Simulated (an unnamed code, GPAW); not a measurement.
# Optical response of a layer of TiSeS (model structure)

A sheet has no bulk dielectric constant, so the results for TiSeS (model structure) are given per area. The structure is a model built here, which may or may not match a known phase. The cell is first relaxed with the unnamed code.

Program: GPAW 26.7.0. Level of theory: DFT, revPBE, plane-wave PAW (GPAW data sets), scalar-relativistic, RPA, optical limit. Results are calculated unless marked as measured.

Most raw output is cut from this account.

**1. The starting structure**

The cell holds 3 atoms: 1 Se, 1 Ti and 1 S. Its edges and angles: a = 3.417 Å, b = 3.417 Å, c = 29.722 Å, α = 90.0°, β = 90.0°, γ = 120.0°. The Se of the upper face replaced by S in a single layer of TiSe2. Vacuum lies along c. The height across the vacuum is the one that the program set for its solve, not the one typed.

**2. Relaxation**

The structure was built or cut out here, so it is relaxed before any spectrum is computed.

This step: DFT, revPBE, plane-wave PAW, default files, scalar-relativistic, relaxation (unnamed code).

input.yaml

```yaml
crystal:
  lattice:
    - [3.41666, 0.0, 0.0]
    - [-1.70833, 2.95891436, 0.0]
    - [0.0, 0.0, 19.0644416]
  atoms:
    - { symbol: Se, position: [0.66666667, 0.33333333, 0.4223419] }
    - { symbol: Ti, position: [0.33333333, 0.66666667, 0.5] }
    - { symbol: S, position: [0.0, 0.0, 0.5776581] }
  periodic: [true, true, false]
kpoints:
  mp_grid: { grid: [8, 8, 1] }
scf:
  occupations: { method: fermi_dirac, width: 0.05 }
hamiltonian:
  xc: revpbe
output:
  forces: true
  stress: true
relax:
  f_tol: 0.02
  max_steps: 50
  cell: {}
```

The run is started by

```sh
> dft run input.yaml --threads 1 --pin off --max-ram 4096MiB --backend cpu --events-out ev --progress --plain --runs-dir out
```

Wall time 32 s (1 thread of Arm Neoverse V1, shared host); peak memory 0.46 GiB.

With the open boundary the program solves in a cell lengthened to 29.7 Å along the normal; volumes below are of that cell.

Step by step:

```
step  energy less that of the first step (eV)  largest force component (eV/Å)  volume (Å³)
   1                                   0.0000                          2.0797       300.48
   2                                  -0.1944                          0.3269       312.35
   3                                  -0.1990                          0.1547       316.94
   4                                  -0.2010                          0.0069       315.69
  5*                                  -0.2012                          0.0067       315.69
```

Relaxation steps marked * repeat the geometry before them on a plane-wave basis chosen anew for their cell, so energy and pressure can jump there.

The run keeps the 6 symmetry operations that it works with, so distortions that break them were not tested.

```
cell as run  before  after  change
      a (Å)   3.417  3.502  +2.5 %
      b (Å)   3.417  3.502  +2.5 %
```

The atoms that moved most (Å, along periodic axes as changes of fractional coordinates times the final cell, across vacuum about the mean position):

```
atom     dx     dy      dz  length
 Ti2  0.000  0.000   0.097   0.097
 Se1  0.000  0.000  -0.053   0.053
  S3  0.000  0.000  -0.043   0.043
```

The relaxed structure:

```
Se Ti S
1.0
     3.50206    0.00000    0.00000
    -1.75103    3.03288    0.00000
     0.00000    0.00000   29.72203
Se Ti S
1 1 1
Direct
  0.66667 0.33333 0.26910
  0.33333 0.66667 0.32396
  0.00000 0.00000 0.36907
```

The relaxation ends with a largest force component of 0.0067 eV/Å.

**3. Ground state**

First the ground state: is it a metal or has it a gap?

This step: DFT, revPBE, plane-wave PAW (GPAW data sets), scalar-relativistic, ground state (GPAW 26.7.0).

The cell differs from the one that the last finished run ended in (c 29.722 → 19.064 Å).

gs.py

```python
from ase import Atoms
from ase.dft.bandgap import bandgap
from gpaw import GPAW, PW, FermiDirac

atoms = Atoms(['Se', 'Ti', 'S'],
              cell=[[3.50206318, 0.00000000, 0.00000000],
                    [-1.75103159, 3.03287568, 0.00000000],
                    [0.00000000, 0.00000000, 19.06444160]],
              scaled_positions=[[0.66666667, 0.33333333, 0.42207335],
                                [0.33333333, 0.66666667, 0.50760521],
                                [1.00000000, 1.00000000, 0.57792665]],
              pbc=[True, True, False])
atoms.calc = GPAW(mode=PW(500), xc='revPBE', kpts={'size': (7, 7, 1), 'gamma': True},
                  occupations=FermiDirac(0.05), maxiter=150, txt='gs.txt')
print('energy (eV)', atoms.get_potential_energy())
print('Fermi level (eV)', atoms.calc.get_fermi_level())
print('valence electrons', atoms.calc.get_number_of_electrons())
print('gap (eV)', bandgap(atoms.calc, output=None)[0])
print('direct gap (eV)', bandgap(atoms.calc, direct=True, output=None)[0])
atoms.calc.write('gs.gpw')
```

The run is started by

```sh
> OMP_NUM_THREADS=1 python gs.py
```

Numbers from this step:

| Item | Value |
| --- | --- |
| energy | -17.02 eV |
| Fermi energy | -1.829 eV |
| electrons | 24 |

There are states at the Fermi level within the smearing, so the occupations stay smeared and the carriers get a Drude term.

**4. Bands for the response**

At the fixed density, many empty bands are solved on the mesh of the response, since the spectrum sums over them.

This step: DFT, revPBE, plane-wave PAW (GPAW data sets), scalar-relativistic, bands at fixed density (GPAW 26.7.0).

nscf.py

```python
from ase.dft.bandgap import bandgap
from gpaw import GPAW, FermiDirac

calc = GPAW('gs.gpw').fixed_density(kpts={'size': (24, 24, 1), 'gamma': True}, nbands=54, convergence={'bands': 48},
                                    occupations=FermiDirac(0.05), txt='nscf.txt')
print('gap (eV)', bandgap(calc, output=None)[0])
print('direct gap (eV)', bandgap(calc, direct=True, output=None)[0])
print('top band over the Fermi level (eV)', min(calc.get_eigenvalues(kpt=k)[47] for k in range(len(calc.get_ibz_k_points()))) - calc.get_fermi_level())
calc.write('full.gpw', mode='all')
```

The run is started by

```sh
> OMP_NUM_THREADS=1 python nscf.py
```

**5. Dielectric function, RPA**

Transitions between filled and empty bands, summed over the zone, give the optical response, so mesh, band count and broadening shape it.

The induced potential is part of this response.

This step: DFT, revPBE, plane-wave PAW (GPAW data sets), scalar-relativistic, RPA, optical limit (GPAW 26.7.0).

df.py

```python
from gpaw.response.df import DielectricFunction

df = DielectricFunction('full.gpw', frequencies={'type': 'nonlinear', 'domega0': 0.03, 'omega2': 8},
                        ecut=50,
                        eta=0.05,
                        nbands=48,
                        truncation='2D',
                        rate=0.2,
                        txt='df.txt')
for direction in ['x', 'z']:
    df.get_polarizability(xc='RPA', direction=direction, filename=f'df_{direction}.csv')
```

The run is started by

```sh
> OMP_NUM_THREADS=1 python df.py
```

Some rows of df_x.csv (energy; Re and Im without local fields; Re and Im with them):

```text
0.000000, 78.092824, 0.000000, 77.398587, 0.000000
0.460735, 7.860979, 13.125340, 7.348778, 13.028944
0.943989, 11.330670, 8.265144, 10.636986, 7.973838
1.451455, -1.042439, 18.037757, 0.387540, 17.763071
1.984998, -1.172987, 3.164388, -1.832336, 3.148169
2.546682, 1.642000, 4.161706, 1.428470, 3.824576
3.138794, 2.644274, 3.368720, 2.400098, 3.148973
3.763875, 2.505125, 7.015900, 2.140140, 5.945750
4.424758, -1.016792, 4.828024, -0.722390, 4.598945
5.124608, -1.594231, 2.165140, -1.631046, 2.327065
5.866977, -1.387941, 1.631909, -1.466388, 1.621019
6.655862, -0.471282, 0.801625, -0.644997, 0.798342
7.495775, 0.124678, 1.663634, -0.095779, 1.674253
8.391833, 0.532494, 1.284954, 0.221575, 1.122839
9.349861, 0.062681, 2.097948, -0.233020, 1.712277
10.376517, -0.682114, 2.223708, -0.662515, 1.535757
11.479449, -0.970390, 1.521147, -0.714488, 0.958843
12.667487, -1.143227, 1.095123, -0.698020, 0.856665
13.950874, -1.188584, 0.731546, -0.631494, 0.794226
15.341572, -0.977764, 0.431113, -0.683800, 0.482819
16.853625, -0.745906, 0.215158, -0.534617, 0.515259
```

The absorbance of the free sheet, E ∥ x has structure finer than the step of the table below, so its rows give means over 0.5 eV, whole bins alone (the curve runs from 0.619 to 17.2 eV). Peaks (eV: height): 1.31: 13.6, 1.49: 14.7, 3.81: 13.4, 4.24: 12.0, 5.42: 10.3, 8.96: 10.4, 10.10: 11.5.

Sum at mesh points, not converged in k. The absorbance of the free sheet, E ∥ x by photon energy; means over each step:

photon energy (eV), absorbance of the free sheet, E ∥ x (%) and a bar from the least value:
```
      1.0        5.9 #########
      1.5        9.5 #######################
      2.0        4.1 ###
      2.5        5.0 ######
      3.0        5.6 ########
      3.5        8.7 ####################
      4.0       11.6 ##############################
      4.5       11.5 ##############################
      5.0        8.6 ###################
      5.5        7.9 #################
      6.0        5.2 #######
      6.5        3.6 #
      7.0        3.3 
      7.5        6.3 ###########
      8.0        5.1 #######
      8.5        6.9 #############
      9.0        9.1 #####################
      9.5        8.8 ####################
     10.0       10.0 ########################
     10.5        9.4 ######################
     11.0        7.3 ###############
     11.5        6.5 ############
     12.0        6.5 ############
     12.5        7.0 ##############
     13.0        5.9 #########
     13.5        6.1 ##########
     14.0        6.4 ###########
     14.5        5.6 ########
     15.0        5.2 #######
     15.5        4.1 ###
     16.0        3.7 #
     16.5        4.8 #####
```

The Im polarisability per area has structure finer than the step of the table below, so its rows give means over 0.5 eV, whole bins alone (the curve runs from 0.619 to 17.2 eV). Peaks (eV: height): E ∥ x 0.75: 13.4, 1.01: 11.5, 1.31: 18.9, 1.49: 18.3, 3.81: 6.42; E ∥ z 7.97: 0.234, 12.10: 0.266, 16.54: 0.449.

Sum at mesh points, not converged in k. Table of Im polarisability per area by photon energy; means over each step:

```
photon energy (eV)  E ∥ x (Å)  E ∥ z (Å)
               1.0       9.75     3.4e-4
               1.5       11.8     8.7e-4
               2.0       3.39    0.00169
               2.5       3.27    0.00676
               3.0       3.08    0.00526
               3.5       4.28    0.00564
               4.0       5.19    0.00853
               4.5       4.58    0.00867
               5.0       3.00    0.00978
               5.5       2.48     0.0112
               6.0       1.44     0.0321
               6.5      0.915     0.0641
               7.0      0.768     0.0622
               7.5       1.40     0.0743
               8.0       1.06      0.148
               8.5       1.37     0.0809
               9.0       1.76     0.0632
               9.5       1.60     0.0736
              10.0       1.76      0.118
              10.5       1.56      0.144
              11.0       1.13      0.155
              11.5      0.957      0.198
              12.0      0.915      0.235
              12.5      0.955      0.196
              13.0      0.761      0.187
              13.5      0.753      0.168
              14.0      0.767      0.163
              14.5      0.643      0.179
              15.0      0.579      0.260
              15.5      0.432      0.270
              16.0      0.376      0.337
              16.5      0.478      0.418
```

**6. Outcome**

**Reading.** At this level (revPBE, RPA) the TiSeS sheet is metallic or nearly so and absorbs 3.7 % of green light at normal incidence. The carriers' damping of 0.2 eV is typed, not computed; it shapes the response at the lowest energies. The run has no spin polarisation; magnetic order or correlation, untested here, could change the spectrum. The curves end at 17 eV, about where the summed bands run out. GPAW gives the polarisability directly, with the Coulomb interaction cut off across the sheet. In this version of GPAW the matrix elements of the optical limit are incomplete, which can lower ε − 1 by up to a tenth where first-row anions or d states rule, and shift it by more in d metals. GPAW's carrier term has the form −ωp²/(ω + i·rate)², which damps like twice the rate and fails at low energy, so the curves leave the lowest energies out. The sum runs over mesh points 0.09 Å⁻¹ apart with no interpolation, so peaks are partly noise of the mesh, and the Drude plasma energy, a sum over the Fermi surface, isn't converged.

[Machine, clock and banner lines and Python warnings are left out of the logs.]

[Logs are printed without paths, hosts, clocks, repeated set-up lines and the standing remarks that a program may print on its own settings, such as how far it seeks lower states.]

[Hosts, paths, dates, database ids (printed as entryN), source tags and the programs' standing remarks are cut or masked in the printed files.]
